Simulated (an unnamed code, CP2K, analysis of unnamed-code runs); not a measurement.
## V_Br (site 1) in SrBr2 (Pnma): how far do the levels depend on the basis and the functional? (CP2K)

We place the charge-transition levels of V_Br (site 1) in SrBr2 (Pnma) with atom-centred orbitals, then repeat the energies at other levels of method to see what holds. Model: a cell of 72 host atoms with 1 Br taken out.

Calculated with CP2K 2026.2; CP2K Gaussian and plane waves DFT, PBEsol, SR-DZVP basis, GTH potentials; charged supercells in a uniform background, point-charge correction with alignment at far sites.

### 1. The starting structure

The cell holds 71 atoms: 24 Sr and 47 Br. Cell: a = 11.228 Å, b = 14.057 Å, c = 15.403 Å, α = 90.0°, β = 90.0°, γ = 90.0°. It derives from SrBr2 (space group Pnma). Nearest the centre at fractional (0.619, 0.417, 0.443): Sr28 at 3.06 Å, Sr4 at 3.06 Å, Sr36 at 3.08 Å, Br34 at 3.83 Å, Br11 at 3.84 Å, Br30 at 3.85 Å, Br41 at 3.86 Å, Br47 at 3.97 Å.

Structure file:

```xyz
71
Lattice="11.2284 0.0000 0.0000 0.0000 14.0567 0.0000 0.0000 0.0000 15.4034" Properties=species:S:1:pos:R:3 pbc="T T T"
Sr    9.3289    1.1693    1.0868
Sr    1.8993    3.5181    6.6059
Sr    3.7174    1.1765    2.7585
Sr    7.5150    3.5089    4.9453
Br    4.3825    3.5215    4.7267
Br    6.8483    1.1725    2.9778
Br    1.3453    1.1776    4.7198
Br    1.2344    1.1759    0.8712
Br    6.9540    1.1706    6.8341
Br    9.8790    3.5100    2.9803
Br    9.9977    3.5098    6.8244
Br    4.2703    3.5193    0.8684
Sr    9.3274    1.1724    8.7943
Sr    1.9016    3.5198   14.3123
Sr    3.7126    1.1670   10.4640
Sr    7.5173    3.5178   12.6465
Br    4.3847    3.5095   12.4218
Br    6.8462    1.1754   10.6803
Br    1.3421    1.1719   12.4251
Br    1.2344    1.1732    8.5753
Br    6.9617    1.1701   14.5302
Br    9.8782    3.5152   10.6795
Br    9.9985    3.5165   14.5290
Br    4.2693    3.5081    8.5668
Sr    9.3284    5.8572    1.0914
Sr    1.9036    8.1968    6.6116
Sr    3.7166    5.8572    2.7610
Sr    7.5158    8.1950    4.9428
Br    4.3845    8.1956    4.7280
Br    6.8479    5.8502    2.9816
Br    1.3406    5.8607    4.7182
Br    1.2299    5.8637    0.8779
Br    9.8840    8.1968    2.9805
Br    9.9973    8.1891    6.8280
Br    4.2749    8.1995    0.8726
Sr    9.3254    5.8538    8.7922
Sr    1.9038    8.2035   14.3126
Sr    3.7186    5.8480   10.4561
Sr    7.5088    8.2049   12.6487
Br    4.3809    8.1986   12.4223
Br    6.8464    5.8561   10.6859
Br    1.3526    5.8595   12.4231
Br    1.2329    5.8566    8.5763
Br    6.9566    5.8619   14.5346
Br    9.8698    8.1992   10.6800
Br    9.9962    8.2016   14.5246
Br    4.2701    8.1959    8.5726
Sr    9.3267   10.5390    1.0940
Sr    1.9020   12.8922    6.6069
Sr    3.7145   10.5394    2.7627
Sr    7.5156   12.8871    4.9478
Br    4.3799   12.8911    4.7226
Br    6.8473   10.5440    2.9825
Br    1.3507   10.5421    4.7291
Br    1.2330   10.5414    0.8760
Br    6.9648   10.5421    6.8322
Br    9.8796   12.8846    2.9785
Br    9.9975   12.8915    6.8271
Br    4.2618   12.8855    0.8770
Sr    9.3307   10.5433    8.7904
Sr    1.8988   12.8848   14.3108
Sr    3.7120   10.5394   10.4538
Sr    7.5121   12.8833   12.6404
Br    4.3804   12.8765   12.4265
Br    6.8429   10.5421   10.6761
Br    1.3446   10.5416   12.4241
Br    1.2318   10.5433    8.5709
Br    6.9568   10.5483   14.5356
Br    9.8847   12.8872   10.6788
Br    9.9947   12.8799   14.5295
Br    4.2710   12.8879    8.5700
```

The host's dielectric constants go in as inputs: (3.26, 3.26, 3.29) for the electrons alone, (6.43, 6.55, 6.35) with the ions, computed on the host (DFPT, PBEsol (unnamed code)).

The cell's shortest repeat is 11.2 Å.

The lattice comes from a plane-wave relaxation (unnamed code, PBEsol).

### 2. Is the host at rest in this supercell?

The defect-free supercell is relaxed from atoms displaced by 0.05 Å at random. If the crystal tilts or distorts on its own, that energy would otherwise be counted to the defect.

File cell.inp:

```
&GLOBAL
  PROJECT cell
  RUN_TYPE GEO_OPT
  PRINT_LEVEL LOW
&END GLOBAL
&FORCE_EVAL
  METHOD QS
  &DFT
    BASIS_SET_FILE_NAME BASIS_MOLOPT
    POTENTIAL_FILE_NAME GTH_POTENTIALS
    &MGRID
      CUTOFF 500
      REL_CUTOFF 45
      NGRIDS 5
    &END MGRID
    &QS
      METHOD GPW
      EPS_DEFAULT 1.0E-10
      EXTRAPOLATION USE_PREV_P
    &END QS
    &SCF
      SCF_GUESS ATOMIC
      EPS_SCF 1.0E-5
      MAX_SCF 150
      ADDED_MOS 16
      CHOLESKY OFF
      EPS_EIGVAL 1.0E-7
      &DIAGONALIZATION ON
        ALGORITHM STANDARD
      &END DIAGONALIZATION
      &MIXING ON
        METHOD BROYDEN_MIXING
        ALPHA 0.4
        BETA 1.5
        NBUFFER 8
      &END MIXING
      &SMEAR ON
        METHOD FERMI_DIRAC
        ELECTRONIC_TEMPERATURE [K] 116.045
      &END SMEAR
    &END SCF
    &XC
      &XC_FUNCTIONAL
        &GGA_X_PBE_SOL
        &END GGA_X_PBE_SOL
        &GGA_C_PBE_SOL
        &END GGA_C_PBE_SOL
      &END XC_FUNCTIONAL
    &END XC
    &PRINT
      &KPOINTS ON
      &END KPOINTS
      &MULLIKEN ON
        &EACH
          QS_SCF 0
          GEO_OPT 0
          CELL_OPT 0
          MD 0
        &END EACH
        ADD_LAST NUMERIC
      &END MULLIKEN
      &MO ON
        ENERGIES T
        OCCUPATION_NUMBERS T
        &EACH
          QS_SCF 0
          GEO_OPT 0
          CELL_OPT 0
          MD 0
        &END EACH
        ADD_LAST NUMERIC
      &END MO
    &END PRINT
  &END DFT
  &SUBSYS
    &CELL
      A 11.2283680975 0.0000000000 0.0000000000
      B 0.0000000000 14.0566884217 0.0000000000
      C 0.0000000000 0.0000000000 15.4033791840
      PERIODIC XYZ
    &END CELL
    &COORD
      Sr  9.3663490852 1.2028626607 1.0781940385
      Sr  1.8972450163 3.4819927265 6.6892854890
      Sr  3.7167147920 1.1882187288 2.8474117244
      Sr  7.4964822125 3.5605092348 4.9182527514
[... 62 atom lines left out ...]
      Br  1.4243173514 10.5459654979 12.4312878935
      Br  1.2008553234 10.5176921857 8.6397454454
      Br  7.0450797523 10.5119638932 14.5073858528
      Br  9.8054697200 12.8749688939 10.6733880714
      Br  9.9609999052 12.9110970225 14.5184131390
      Br  4.1789506360 12.9092383687 8.5960012521
    &END COORD
    &KIND Sr
      BASIS_SET DZVP-MOLOPT-SR-GTH-q10
      POTENTIAL GTH-PBE-q10
    &END KIND
    &KIND Br
      BASIS_SET DZVP-MOLOPT-SR-GTH-q7
      POTENTIAL GTH-PBE-q7
    &END KIND
    &PRINT
      &ATOMIC_COORDINATES ON
      &END ATOMIC_COORDINATES
      &CELL ON
      &END CELL
    &END PRINT
  &END SUBSYS
  &PRINT
    &FORCES ON
    &END FORCES
  &END PRINT
&END FORCE_EVAL
&MOTION
  &GEO_OPT
    OPTIMIZER BFGS
    MAX_ITER 80
    MAX_FORCE [eV*angstrom^-1] 0.02
    RMS_FORCE [eV*angstrom^-1] 0.02
    MAX_DR 5.0E-2
    RMS_DR 3.0E-2
  &END GEO_OPT
  &PRINT
    &TRAJECTORY ON
    &END TRAJECTORY
    &CELL ON
    &END CELL
    &FORCES ON
    &END FORCES
    &RESTART OFF
    &END RESTART
    &RESTART_HISTORY OFF
    &END RESTART_HISTORY
  &END PRINT
&END MOTION
```

On the command line:

```bash
OMP_NUM_THREADS=1 mpirun -n 4 cp2k.psmp -i cell.inp -o cell.out
```

Numbers of over 12 decimals in the logs are rounded to 6 here.

The log of the run:

```text
CP2K| version string:                                       CP2K version 2026.2
 CP2K| Input file name                                                  cell.inp

[...]
GLOBAL| Basis set file name                                        BASIS_MOLOPT
 GLOBAL| Potential file name                                      GTH_POTENTIALS
[...]
GLOBAL| Project name                                                       cell
 GLOBAL| Run type                                                        GEO_OPT
[...]
GLOBAL| Total number of message passing processes                             4
 GLOBAL| Number of threads for this process                                    1
[...]
CELL| Volume [angstrom^3]:                                          2431.171895
 CELL| Vector a [angstrom]:      11.228     0.000     0.000   |a| =    11.228368
 CELL| Vector b [angstrom]:       0.000    14.057     0.000   |b| =    14.056688
 CELL| Vector c [angstrom]:       0.000     0.000    15.403   |c| =    15.403379
[...]
MO|    303               0.273713               7.448109               0.000000
 MO|    304               0.273720               7.448289               0.000000
 MO| Sum:                                                             576.000000
 MO| E(Fermi):            0.206722 a.u.          5.625201 eV
 MO| Band gap:            0.158793 a.u.          4.320971 eV

 !-----------------------------------------------------------------------------!
                     Mulliken Population Analysis

 #  Atom  Element  Kind  Atomic population                           Net charge
       1     Sr       1          9.007370                              0.992630
       2     Sr       1          9.008784                              0.991216
       3     Sr       1          9.007404                              0.992596
[...]
71     Br       2          7.511684                             -0.511684
      72     Br       2          7.480546                             -0.480546
 # Total charge                            576.000000                 -0.000000

 !-----------------------------------------------------------------------------!

 ENERGY| Total FORCE_EVAL ( QS ) energy [hartree]          -1383.637284
[key lines of the parts left out:]
Fermi energy:                                                 0.206722
Total energy (extrapolated to T->0):                      -1383.637284
```

Run time: 4.9 min. Hardware: 4 MPI ranks of Arm Neoverse V2, shared host; peak memory 5.9 GiB; 20 min of CPU time.

After 12 steps the atoms stand at most 0.08 Å from their symmetric sites, a small shift, and the defects are built on the relaxed positions.

### 3. Band edges

Levels are counted from the valence top, which comes from the defect-free supercell, zone centre alone; the energy of the host comes from the defect-free supercell at the defects' own k-points, so that the host's part of the sampling error cancels.

File cell.inp:

```
&GLOBAL
  PROJECT cell
  RUN_TYPE ENERGY_FORCE
  PRINT_LEVEL LOW
&END GLOBAL
&FORCE_EVAL
  METHOD QS
  &DFT
    BASIS_SET_FILE_NAME BASIS_MOLOPT
    POTENTIAL_FILE_NAME GTH_POTENTIALS
    &MGRID
      CUTOFF 500
      REL_CUTOFF 45
      NGRIDS 5
    &END MGRID
    &QS
      METHOD GPW
      EPS_DEFAULT 1.0E-10
    &END QS
    &SCF
      SCF_GUESS ATOMIC
      EPS_SCF 1.0E-6
      MAX_SCF 150
      ADDED_MOS 16
      CHOLESKY OFF
      EPS_EIGVAL 1.0E-7
      &DIAGONALIZATION ON
        ALGORITHM STANDARD
      &END DIAGONALIZATION
      &MIXING ON
        METHOD BROYDEN_MIXING
        ALPHA 0.4
        BETA 1.5
        NBUFFER 8
      &END MIXING
      &SMEAR ON
        METHOD FERMI_DIRAC
        ELECTRONIC_TEMPERATURE [K] 116.045
      &END SMEAR
    &END SCF
    &XC
      &XC_FUNCTIONAL
        &GGA_X_PBE_SOL
        &END GGA_X_PBE_SOL
        &GGA_C_PBE_SOL
        &END GGA_C_PBE_SOL
      &END XC_FUNCTIONAL
    &END XC
    &PRINT
      &KPOINTS ON
      &END KPOINTS
      &MULLIKEN ON
        &EACH
          QS_SCF 0
          GEO_OPT 0
          CELL_OPT 0
          MD 0
        &END EACH
        ADD_LAST NUMERIC
      &END MULLIKEN
      &MO ON
        ENERGIES T
        OCCUPATION_NUMBERS T
        &EACH
          QS_SCF 0
          GEO_OPT 0
          CELL_OPT 0
          MD 0
        &END EACH
        ADD_LAST NUMERIC
      &END MO
      &E_DENSITY_CUBE ON
        STRIDE 2 2 2
        &EACH
          QS_SCF 0
          GEO_OPT 0
          CELL_OPT 0
          MD 0
        &END EACH
        ADD_LAST NUMERIC
      &END E_DENSITY_CUBE
      &V_HARTREE_CUBE ON
        STRIDE 2 2 2
        &EACH
          QS_SCF 0
          GEO_OPT 0
          CELL_OPT 0
          MD 0
        &END EACH
        ADD_LAST NUMERIC
      &END V_HARTREE_CUBE
    &END PRINT
  &END DFT
  &SUBSYS
    &CELL
      A 11.2283680975 0.0000000000 0.0000000000
      B 0.0000000000 14.0566884217 0.0000000000
      C 0.0000000000 0.0000000000 15.4033791840
      PERIODIC XYZ
    &END CELL
    &COORD
      Sr  9.3289355904 1.1693178081 1.0867880503
      Sr  1.8993345904 3.5180918081 6.6059360503
      Sr  3.7174485904 1.1765158081 2.7585300503
      Sr  7.5149805904 3.5088778081 4.9453310503
[... 62 atom lines left out ...]
      Br  1.3446245904 10.5416378081 12.4241410503
      Br  1.2317555904 10.5433218081 8.5708520503
      Br  6.9567585904 10.5483198081 14.5355530503
      Br  9.8846845904 12.8872478081 10.6788450503
      Br  9.9947275904 12.8799348081 14.5294520503
      Br  4.2709815904 12.8879038081 8.5700300503
    &END COORD
    &KIND Sr
      BASIS_SET DZVP-MOLOPT-SR-GTH-q10
      POTENTIAL GTH-PBE-q10
    &END KIND
    &KIND Br
      BASIS_SET DZVP-MOLOPT-SR-GTH-q7
      POTENTIAL GTH-PBE-q7
    &END KIND
    &PRINT
      &ATOMIC_COORDINATES ON
      &END ATOMIC_COORDINATES
      &CELL ON
      &END CELL
    &END PRINT
  &END SUBSYS
  &PRINT
    &FORCES ON
    &END FORCES
  &END PRINT
&END FORCE_EVAL
```

On the command line:

```bash
OMP_NUM_THREADS=1 cp2k.psmp -i cell.inp -o cell.out
```

The log of the run:

```text
CP2K| version string:                                       CP2K version 2026.2
 CP2K| Input file name                                                  cell.inp

[...]
GLOBAL| Basis set file name                                        BASIS_MOLOPT
 GLOBAL| Potential file name                                      GTH_POTENTIALS
[...]
GLOBAL| Project name                                                       cell
 GLOBAL| Run type                                                   ENERGY_FORCE
[...]
GLOBAL| Total number of message passing processes                             1
 GLOBAL| Number of threads for this process                                    1
[...]
CELL| Volume [angstrom^3]:                                          2431.171895
 CELL| Vector a [angstrom]:      11.228     0.000     0.000   |a| =    11.228368
 CELL| Vector b [angstrom]:       0.000    14.057     0.000   |b| =    14.056688
 CELL| Vector c [angstrom]:       0.000     0.000    15.403   |c| =    15.403379
[...]
2     Sr       1          9.008780                              0.991220
       3     Sr       1          9.007415                              0.992585
[...]
71     Br       2          7.511667                             -0.511667
      72     Br       2          7.480556                             -0.480556
 # Total charge                            576.000000                 -0.000000

 !-----------------------------------------------------------------------------!

 ENERGY| Total FORCE_EVAL ( QS ) energy [hartree]          -1383.637190

 FORCES| Atomic forces [hartree/bohr]
 FORCES|   Atom     x               y               z               |f|
 FORCES|      1  1.76452328E-04  2.99822495E-05  2.29511016E-04   2.91049250E-04
 FORCES|      2 -9.67530647E-05 -6.13395678E-05  1.54274981E-04   1.92157404E-04
 FORCES|      3 -6.80648705E-05  1.00696075E-05 -3.65575166E-05   7.79145404E-05
[...]
FORCES|     71  2.83786303E-05  4.72995941E-05 -7.12634655E-05   9.01170338E-05
 FORCES|     72 -6.73727730E-05 -1.61145927E-04 -5.15035375E-05   1.82098091E-04
 FORCES| Sum    -4.90248223E-05 -2.72285004E-05  2.99408130E-05
 FORCES| Total atomic force                                       6.35710368E-05
[key lines of the parts left out:]
Fermi energy:                                                 0.206722
Total energy (extrapolated to T->0):                      -1383.637092
```

It took 3 min on 1 thread; peak memory 4.3 GiB.

The gap at this level is 4.32 eV.

[end of part 1 of 3]

[Logs are printed without paths, hosts, clocks, repeated set-up lines and the standing remarks that a program may print on its own settings, such as how far it seeks lower states.]

[Hosts, paths, dates, database ids (printed as entryN), source tags and the programs' standing remarks are cut or masked in the printed files.]

[For some hosts the program warned that the k-mesh of the response run may be too coarse for force constants and the static dielectric constant; such warnings are not shown here.]

[Charge tables in the logs are Mulliken or Hirshfeld populations, whose sizes and signs can differ; where basis functions stand at a vacancy, SIESTA counts their charge against the missing atom's valence.]

[In relaxation paths of CP2K, step 0 can be the structure after the first move, since the trajectory file begins there, and the last row can be the final structure solved once more.]
